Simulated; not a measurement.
# Co (hcp): relaxation for a chemical potential

Aim: the relaxed structure and energy per atom of Co (hcp), a reference for formation energies.

Calculated with an electronic-structure code; plane-wave PAW DFT, LDA; relaxation of a reference phase for chemical potentials; PAW set soft_1.

## (1) Set-up

The structure is hexagonal, space group P6_3/mmc (No. 194). The conventional cell has a = 2.507 Å, b = 2.507 Å, c = 4.069 Å, α = 90.00°, β = 90.00°, γ = 120.00°. Nearest to Co lie 12 Co at 2.50 to 2.51 Å.

## (2) Reference phase

Lattice and positions are set free, within the symmetry that the program keeps.

lda/input.yaml

```yaml
crystal:
  lattice:
    - [2.5071, 0.0, 0.0]
    - [-1.25355, 2.1712122898, 0.0]
    - [0.0, 0.0, 4.0686]
  atoms:
    - { symbol: Co, position: [0.3333333333, 0.6666666667, 0.25], spin: 1.7 }
    - { symbol: Co, position: [0.6666666667, 0.3333333333, 0.75], spin: 1.7 }
magnetization:
  spin_polarized: true
basis:
  ecutwfc: 420
  xc_grid: 2
hamiltonian:
  xc: lda
  pseudopotentials: { kind: paw, paw: { folder: soft_1 }, xc_functional: pbe }
kpoints:
  mp_grid: { grid: [18, 18, 10] }
scf:
  occupations: { method: fermi_dirac, width: 0.05 }
  max_iter: 150
output:
  forces: true
  stress: true
relax:
  f_tol: 0.01
  max_steps: 60
  cell: {}
checkpoint:
  write: "../lda.run"
  compress: false
  write_wavefunctions: false
  write_every: 100000
```

On the command line:

```bash
> dft run input.yaml --threads 2 --pin off --max-ram 7536MiB --backend cpu --events-out ev --progress --plain --runs-dir out
```

Numbers of over 12 decimals in the logs are rounded to 6 here.

Log:

```text
[... repeated set-up lines and file paths are left out, and long positions are rounded to six places ...]
Engine: dft, aarch64-unknown-linux-gnu
Pseudopotentials: kind: paw
Pseudopotential: Co, paw, valence charge 17, recommended cutoff 420 eV (normal), soft_1/Co.paw
Functional definition: SPW92
  exchange = slater_x
  correlation = pw_c
Crystal: 2 atoms, lattice volume = 22.147 Å³
Basis set: ecut = 420 eV, 415 PW (Γ), exchange–correlation on 36×36×60 points (8 copies of the dense FFT grid, shifted against one another)
Bands: 23, of which v1, the nominal top of the filled ones, is band 17 counted from 1 (16 counted from 0)
Symmetry: 24 space group operations
Space group: P63/mmc (ITA 194), of the structure as read, at distance tolerance 2.8e-5 Å
Magnetic group: BNS 194.263 (UNI 1493), of the structure as read, at distance tolerance 2.8e-5 Å
k-points: 222 of 3240
Non-local potential: Co, projectors of the file, l = 0: 3, l = 1: 2, l = 2: 3, l = 3: 1
PAW form: soft (Blöchl's): semilocal exchange-correlation on the pseudo side does not see the compensation charge
PAW frozen core: Co, regenerated for the run's functional, and the local potential with it (the file was generated under x = pbe(κ = 0.804, μ = 0.219515), c = pbe(β = 0.066725))
PAW one-centre angular grid: Co, 590 points (default); XC on 64 Gauss nodes
Initial density: superposition of atomic densities (chi_scale 0.1, normalization cell)
Starting moments: Σ|m| = 3.4 μB on 2 of 2 sites
Initial wavefunctions: pseudopotential atomic-orbital guess
Functional: x = slater, c = lda
SCF iter   1: F=—  HF=-10124.900043 eV  |F-HF|=—  |Δ(HF+E_count)|=         —  Δρ=8.88e-2 (↑3.23e-2 ↓8.88e-2)  dr2=2.13e0  dr2_m=1.70e-1  M=3.258 μB ∫|m|=3.366 μB  β_m=0.30  ethr=3.10e-3  ⟨swp⟩=5.3  Hψ=39748  notcnv=0
Mixer restart at iter 1: flushing history
preconditioner: auto → none  [metal: Δε(μ)=0.005 eV  Ē_g=8.904 eV  σ=0.050 eV  W_gap=0.02  n_scr=8 (ndim 8)  ℏωp=33.5 eV  f_vac=0.000  D(μ)=1.77/eV (n_scr^D=22)  sad-step TF]
SCF iter   2: F=—  HF=-10123.990149 eV  |F-HF|=—  |Δ(HF+E_count)|=   9.10e-1  Δρ=3.12e-2 (↑2.81e-2 ↓3.12e-2)  dr2=6.45e-2  dr2_m=1.54e-1  M=3.292 μB ∫|m|=3.432 μB  β_m=0.33  ethr=3.10e-3  ⟨swp⟩=2.9  Hψ=20317  notcnv=0  defer=188
SCF iter   3: F=—  HF=-10124.506741 eV  |F-HF|=—  |Δ(HF+E_count)|=         —  Δρ=3.46e-2 (↑3.46e-2 ↓1.18e-2)  dr2=5.35e-2  dr2_m=9.77e-2  M=3.314 μB ∫|m|=3.486 μB  β_m=0.33  ethr=1.90e-4  ⟨swp⟩=2.4  Hψ=15688  notcnv=0  defer=188
Mixer restart at iter 3: flushing history
SCF iter   4: F=—  HF=-10124.889567 eV  |F-HF|=—  |Δ(HF+E_count)|=   3.83e-1  Δρ=2.03e-2 (↑2.03e-2 ↓6.56e-3)  dr2=2.03e-2  dr2_m=3.31e-2  M=3.272 μB ∫|m|=3.461 μB  β_m=0.58  ethr=1.57e-4  ⟨swp⟩=2.7  Hψ=17966  notcnv=0  defer=188
SCF iter   5: F=—  HF=-10125.346321 eV  |F-HF|=—  |Δ(HF+E_count)|=   4.57e-1  Δρ=1.08e-2 (↑1.08e-2 ↓1.01e-2)  dr2=5.71e-2  dr2_m=3.79e-4  M=3.202 μB ∫|m|=3.426 μB  β_m=0.79  ethr=5.97e-5  ⟨swp⟩=2.7  Hψ=19400  notcnv=0  defer=178
SCF iter   6: F=—  HF=-10125.402519 eV  |F-HF|=—  |Δ(HF+E_count)|=   5.62e-2  Δρ=7.47e-3 (↑7.47e-3 ↓4.92e-3)  dr2=1.75e-2  dr2_m=3.78e-4  M=3.182 μB ∫|m|=3.415 μB  β_m=0.69  ethr=5.97e-5  ⟨swp⟩=2.7  Hψ=21377  notcnv=0  defer=167
SCF iter   7: F=—  HF=-10125.396308 eV  |F-HF|=—  |Δ(HF+E_count)|=   6.21e-3  Δρ=3.05e-3 (↑3.05e-3 ↓1.45e-3)  dr2=2.21e-3  dr2_m=1.46e-4  M=3.179 μB ∫|m|=3.413 μB  β_m=0.85  ethr=5.14e-5  ⟨swp⟩=2.1  Hψ=15865  notcnv=0  defer=159
SCF iter   8: F=—  HF=-10125.395398 eV  |F-HF|=—  |Δ(HF+E_count)|=   9.09e-4  Δρ=5.32e-4 (↑5.32e-4 ↓1.35e-4)  dr2=2.02e-5  dr2_m=1.79e-5  M=3.178 μB ∫|m|=3.412 μB  β_m=0.92  ethr=6.49e-6  ⟨swp⟩=2.0  Hψ=14717  notcnv=0  defer=160
SCF iter   9: F=—  HF=-10125.395400 eV  |F-HF|=—  |Δ(HF+E_count)|=   1.70e-6  Δρ=7.42e-5 (↑7.41e-5 ↓7.42e-5)  dr2=1.95e-7  dr2_m=1.03e-6  M=3.177 μB ∫|m|=3.411 μB  β_m=0.92  ethr=5.94e-8  ⟨swp⟩=2.3  Hψ=16004  notcnv=0  defer=160
SCF iter  10: F=—  HF=-10125.395401 eV  |F-HF|=—  |Δ(HF+E_count)|=   8.02e-7  Δρ=2.03e-5 (↑5.55e-6 ↓2.03e-5)  dr2=5.46e-8  dr2_m=2.79e-8  M=3.177 μB ∫|m|=3.411 μB  β_m=0.94  ethr=5.74e-10  ⟨swp⟩=2.2  Hψ=16687  notcnv=0  defer=160
SCF iter  11: F=-10125.395401 eV  HF=-10125.395401 eV  |F-HF|=3.15e-10  |Δ(HF+E_count)|=   2.71e-8  Δρ=1.45e-6 (↑7.84e-7 ↓1.45e-6)  dr2=7.19e-10  dr2_m=4.20e-11  M=3.177 μB ∫|m|=3.411 μB  ethr=1.61e-10  ⟨swp⟩=2.3  Hψ=32334  notcnv=0
SCF 1 converged in 11 iterations: F = -10125.395401 eV  dr2 = 7.19e-10
  greatest PAW one-centre occupation: 1.002 electrons in one spin orbital (limit 2), on the Co atom at site 1 (counted from 0), in its partial waves of l = 1
relax step   1: F+E_penalty+E_count = -10125.39540073 eV  Δ(F+E_penalty+E_count) = +0.000e0 eV  max|allowed force component| = 1.041e-16 eV/Å  Δτ_max = 0.0000 Å  P = -21.688 GPa  Ω = 22.147 Å³  (11 SCF iters, dr2 threshold 1.00e-7 eV, accepted)
[... the SCF cycles and remarks between the steps are left out from here to the last step ...]
relax step   2: F+E_penalty+E_count = -10125.52545297 eV  Δ(F+E_penalty+E_count) = -1.301e-1 eV  max|allowed force component| = 7.401e-17 eV/Å  Δτ_max = 0.0000 Å  P = -10.313 GPa  Ω = 20.882 Å³  energy of the carried Pulay correction = +8.783e-4 eV  (8 SCF iters, dr2 threshold 2.00e-7 eV, accepted)
relax step   3: F+E_penalty+E_count = -10125.55368292 eV  Δ(F+E_penalty+E_count) = -2.823e-2 eV  max|allowed force component| = 1.388e-16 eV/Å  Δτ_max = 0.0000 Å  P = +2.474 GPa  Ω = 19.850 Å³  energy of the carried Pulay correction = +1.636e-3 eV  (8 SCF iters, dr2 threshold 2.00e-7 eV, accepted)
relax step   4: F+E_penalty+E_count = -10125.55490425 eV  Δ(F+E_penalty+E_count) = -1.221e-3 eV  max|allowed force component| = 9.252e-17 eV/Å  Δτ_max = 0.0000 Å  P = -0.170 GPa  Ω = 20.042 Å³  energy of the carried Pulay correction = +1.493e-3 eV  (8 SCF iters, dr2 threshold 2.00e-7 eV, accepted)
relax step   5: F+E_penalty+E_count = -10125.55492109 eV  Δ(F+E_penalty+E_count) = -1.685e-5 eV  max|allowed force component| = 6.014e-17 eV/Å  Δτ_max = 0.0000 Å  P = -0.003 GPa  Ω = 20.029 Å³  energy of the carried Pulay correction = +1.502e-3 eV  (6 SCF iters, dr2 threshold 1.26e-7 eV, accepted)
Basis set: ecut = 420 eV, 391 PW (Γ), exchange–correlation on 36×36×54 points (8 copies of the dense FFT grid, shifted against one another)
Initial wavefunctions: pseudopotential atomic-orbital guess (no wavefunctions were taken with the density)
iter 1 solved again at ethr=6.16e-9 eV; its pass at ethr=3.10e-3 eV (dr2=2.09e-6 eV) is discarded
SCF iter   1: F=—  HF=-10125.553433 eV  |F-HF|=—  |Δ(HF+E_count)|=         —  Δρ=1.58e-4 (↑8.03e-5 ↓1.58e-4)  dr2=5.65e-6  dr2_m=3.19e-7  M=3.048 μB ∫|m|=3.239 μB  β_m=0.65  ethr=6.16e-9  ⟨swp⟩=4.3  Hψ=80256  notcnv=0
eigensolver tolerance schedule calibrated: the retry pair's looser diagonalisation under-reported the residual by θ = 0.63 (0.11/decade); [...]
SCF iter   2: F=—  HF=-10125.553432 eV  |F-HF|=—  |Δ(HF+E_count)|=   9.82e-7  Δρ=9.29e-5 (↑9.29e-5 ↓7.68e-5)  dr2=2.34e-6  dr2_m=5.38e-8  M=3.048 μB ∫|m|=3.239 μB  β_m=0.46  ethr=6.16e-9  ⟨swp⟩=2.0  Hψ=14452  notcnv=0
SCF iter   3: F=—  HF=-10125.553433 eV  |F-HF|=—  |Δ(HF+E_count)|=   9.31e-7  Δρ=4.08e-5 (↑4.08e-5 ↓3.27e-5)  dr2=4.40e-7  dr2_m=3.37e-8  M=3.048 μB ∫|m|=3.239 μB  β_m=0.44  ethr=5.64e-9  ⟨swp⟩=2.0  Hψ=17061  notcnv=0
SCF iter   4: F=—  HF=-10125.553434 eV  |F-HF|=—  |Δ(HF+E_count)|=   5.77e-7  Δρ=1.92e-5 (↑1.07e-5 ↓1.92e-5)  dr2=1.34e-8  dr2_m=2.27e-8  M=3.048 μB ∫|m|=3.238 μB  β_m=0.72  ethr=1.06e-9  ⟨swp⟩=1.7  Hψ=11482  notcnv=0
SCF iter   5: F=—  HF=-10125.553435 eV  |F-HF|=—  |Δ(HF+E_count)|=   9.89e-7  Δρ=9.96e-6 (↑5.17e-6 ↓9.96e-6)  dr2=4.92e-9  dr2_m=6.72e-9  M=3.048 μB ∫|m|=3.238 μB  β_m=0.83  ethr=3.24e-11  ⟨swp⟩=2.5  Hψ=18978  notcnv=0
SCF iter   6: F=—  HF=-10125.553435 eV  |F-HF|=—  |Δ(HF+E_count)|=   3.05e-7  Δρ=1.84e-6 (↑1.32e-6 ↓1.84e-6)  dr2=1.20e-10  dr2_m=2.96e-10  M=3.048 μB ∫|m|=3.238 μB  β_m=0.83  ethr=1.19e-11  ⟨swp⟩=2.7  Hψ=19758  notcnv=0
SCF iter   7: F=—  HF=-10125.553435 eV  |F-HF|=—  |Δ(HF+E_count)|=   1.21e-8  Δρ=1.98e-7 (↑1.98e-7 ↓1.53e-7)  dr2=2.96e-12  dr2_m=2.98e-12  M=3.048 μB ∫|m|=3.238 μB  β_m=0.88  ethr=1.00e-12  ⟨swp⟩=2.3  Hψ=18455  notcnv=0
SCF iter   8: F=-10125.553435 eV  HF=-10125.553435 eV  |F-HF|=1.82e-12  |Δ(HF+E_count)|=  9.46e-11  Δρ=1.11e-8 (↑1.11e-8 ↓1.03e-8)  dr2=1.04e-14  dr2_m=8.89e-15  M=3.048 μB ∫|m|=3.238 μB  ethr=1.00e-12  ⟨swp⟩=4.8  Hψ=48824  notcnv=0
SCF 6 converged in 8 iterations: F = -10125.553435 eV  dr2 = 1.04e-14
relax step   6: F+E_penalty+E_count = -10125.55343493 eV  Δ(F+E_penalty+E_count) = +1.486e-3 eV  max|allowed force component| = 6.014e-17 eV/Å  Δτ_max = 0.0000 Å  P = +0.004 GPa  Ω = 20.029 Å³  stress off target by 1.29e-2 GPa  SCF on the basis re-selected at this cell (its energy is not comparable with the rows above)  (8 SCF iters)
basis re-selected at this cell: Δ(F+E_penalty+E_count) = +1.486e-3 eV, ΔP = +0.007 GPa vs the last step (what re-selecting the basis moved, of the pressure what is left beyond the Pulay correction that the steps carried, after the strain that the cell walked [...]
SCF converged after 8 iterations
Magnetization: 3.0476 μB (18.5238 up, 15.4762 down)
Absolute magnetization: 3.2416 μB (∫|ρ↑−ρ↓|, with the PAW one-centre terms)
Spin contamination: 0.0313 ħ² per cell (⟨S²⟩ above its minimum at these occupations)
Per-site moments (μB) at R_I (Å): [(1.568163, 0.994008), (1.568163, 0.994008)]
Free energy (F): -10125.553435 eV
Harris-Foulkes:  -10125.553435 eV  (|F-HF|=1.82e-12)
Internal energy: -10125.538865 eV  (E = F + TS)
E sigma→0 (E₀):  -10125.546150 eV
Entropy (-TS):   -0.014570 eV (-7.285 meV/atom)
Fermi energy:    20.074691 eV
--- Per-component energies (eV) ---
  E_band       = -434.495558
  E_kinetic    = 587.960932
  E_local      = -5076.972540  (includes V_loc(G=0)·N_el)
  E_nonlocal   = 876.639446
  E_hartree    = 2262.515650
  E_xc         = -185.608705
  E_vxc        = -239.891103  (∫ρ·V_xc dr)
  E_paw        = -3014.995318  (= ΣΔE_a)
  E_vpaw       = -1107.263565  (= ΣTr[D̂ρ^β])
  E_aug_tail   = -0.000034  (compensation charges beyond the density's cutoff)
  E_ewald      = -5575.914799
  E_core_change = 0.836503  (= ΣΔE_core)
  E_smearing   = -0.014570  (= −TS)
  E_closure    = 0.000000  (closes the sum)
  Σ components = -10125.553435   (vs F -10125.553435, Δ=0.00e0)
--- Forces (eV/Å), atoms counted from 1 ---
  atom   1  Co     0.00000000     0.00000000     0.00000000
  atom   2  Co    -0.00000000    -0.00000000    -0.00000000
  max |Σ_I F_I| component: 2.31e-17 eV/Å
--- Stress (GPa, compression-positive) ---
        0.012886      -0.000000       0.000000
        0.000000       0.012886       0.000000
       -0.000000       0.000000      -0.012299
  P = ⅓ Tr σ = 0.0045 GPa (0.045 kbar)
--- Relaxed structure (5 steps of the walk, 5 accepted, 1 SCFs on fresh bases) ---
  F+E_penalty+E_count = -10125.55343493 eV   max|allowed force component| = 6.014e-17 eV/Å   (the final SCF, on the basis selected at the relaxed cell)
  cell:  # Å, volume = 20.0292 Å³
    - [2.429298, 0.0, 0]
    - [-1.214649, 2.103834, 0]
    - [0, 0, 3.918966]
  atoms:
    - { symbol: Co, position: [0.333333, 0.666667, 0.250000] }
    - { symbol: Co, position: [0.666667, 0.333333, 0.750000] }
```

It took 67 s on 2 threads of Arm Neoverse V2, shared host; peak memory 0.43 GiB; 82 s of CPU time.

Relaxation path:

```tsv
step	energy less that of the first step (eV)	largest force component (eV/Å)	pressure (GPa)	volume (Å³)
1	0.0000	0.0000	-21.69	22.15
2	-0.1301	0.0000	-10.31	20.88
3	-0.1583	0.0000	2.47	19.85
4	-0.1595	0.0000	-0.17	20.04
5	-0.1595	0.0000	0.00	20.03
6*	-0.1580	0.0000	0.00	20.03
```

Relaxation steps marked * repeat the geometry before them on a plane-wave basis chosen anew for their cell, so energy and pressure can jump there.

Forces are held to the 24 operations that the run works with; a distortion that breaks them can't arise in this run.

```tsv
conventional cell, symmetrised	before	after	change
a (Å)	2.507	2.429	-3.1 %
b (Å)	2.507	2.429	-3.1 %
c (Å)	4.069	3.919	-3.7 %
volume (Å³/atom)	11.07	10.01	-9.6 %
```

Final coordinates:

```xyz
2
Lattice="2.4293 0.0000 0.0000 -1.2146 2.1038 0.0000 0.0000 0.0000 3.9190" Properties=species:S:1:pos:R:3 pbc="T T T"
Co    0.0000    1.4026    0.9797
Co    1.2146    0.7013    2.9392
```

This step gave:

| Item | Value |
| --- | --- |
| total moment | 3.048 μB |
| integral of the absolute spin density | 3.242 μB |
| site moments | 1.568, 1.568 μB |
| spin contamination | 0.03130 |
| energy per atom on the program's zero | -5062.7731 eV |

Site moment by atom:

```tsv
atom	site moment (μB)
Co1	1.57
Co2	1.57
```

The relaxation ends with a pressure of 0.00 GPa.

## (3) Results

```
volume per atom, start and end   : 11.07 and 10.01 Å³
cell vectors at the end, lengths : 2.429, 2.429, 3.919 Å
total moment per atom            : 1.52 μB
```

**Reading.** The cell shrank by 9.6 % in volume. The energy per atom is on the program's own zero and has a meaning only in differences between runs alike. One magnetic start was tried, so a lower magnetic order may exist.

[Logs are printed without paths, hosts, clocks, repeated set-up lines and the standing remarks that a program may print on its own settings, such as how far it seeks lower states.]

[Elemental Th, Pa, Ac and Ra were run at their measured lattice, without relaxation.]

[Hosts, paths, dates, database ids (printed as entryN), source tags and the programs' standing remarks are cut or masked in the printed files.]
